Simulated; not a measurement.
An input for the program (WO3 (Pmma)):

```yaml
crystal:
  lattice:
    - [7.720252, 0.0, 0.0]
    - [0.0, 3.85969, 0.0]
    - [0.0, 0.0, 3.866772]
  atoms:
    - { symbol: W, position: [0.75, 0.0, 0.0426220729] }
    - { symbol: W, position: [0.25, 0.0, 0.9573779271] }
    - { symbol: O, position: [0.25, 0.5, -0.0048580138] }
    - { symbol: O, position: [0.75, 0.5, 1.0048580138] }
    - { symbol: O, position: [0.75, 0.0, 0.5018590851] }
    - { symbol: O, position: [0.25, 0.0, 0.4981409149] }
    - { symbol: O, position: [0.5, 0.0, 0.0] }
    - { symbol: O, position: [0.0, 0.0, 0.0] }
kpoints:
  mp_grid: { grid: [2, 4, 4] }
hamiltonian:
  xc: lda
scf:
  occupations: { method: fixed }
gw:
  n_empty_bands: 121
  ecut_chi: 60.0
  qp_bands: [v1, c1]
  qp_kpoints: band_edges
  screening: { model: contour_deformation }
```

```sh
dft run input.yaml --threads 8 --pin off --max-ram 36864MiB --backend cpu --events-out ev --progress --plain --runs-dir out
```

**Question.** Estimate wall time and host memory on 8 threads of Arm Neoverse V1, shared host.

It took 20 s; on shared hardware allow 10 s to 40 s. Peak host memory was 0.85 GiB. The sizes that set the cost: 2281 plane waves a state, 18 irreducible k points, 153 bands summed, 117 plane waves in the screening and 9 SCF cycles.

The screening grows as filled bands × empty bands × pairs of k points, times the square of the screening basis for the matrix.

[Paths, hosts, dates, memory and timing lines, banners, echoed tables and standing remarks are left out of the program output.]

[Logs are printed without paths, hosts, clocks, repeated set-up lines and the standing remarks that a program may print on its own settings, such as how far it seeks lower states.]

[Runs of the session that timed out or met a known fault of the program may be left out.]

[Cells called generated may have been cut or substituted from an entry of the Crystallography Open Database or the Materials Project.]

[Hosts, paths, dates, database ids (printed as entryN), source tags and the programs' standing remarks are cut or masked in the printed files.]
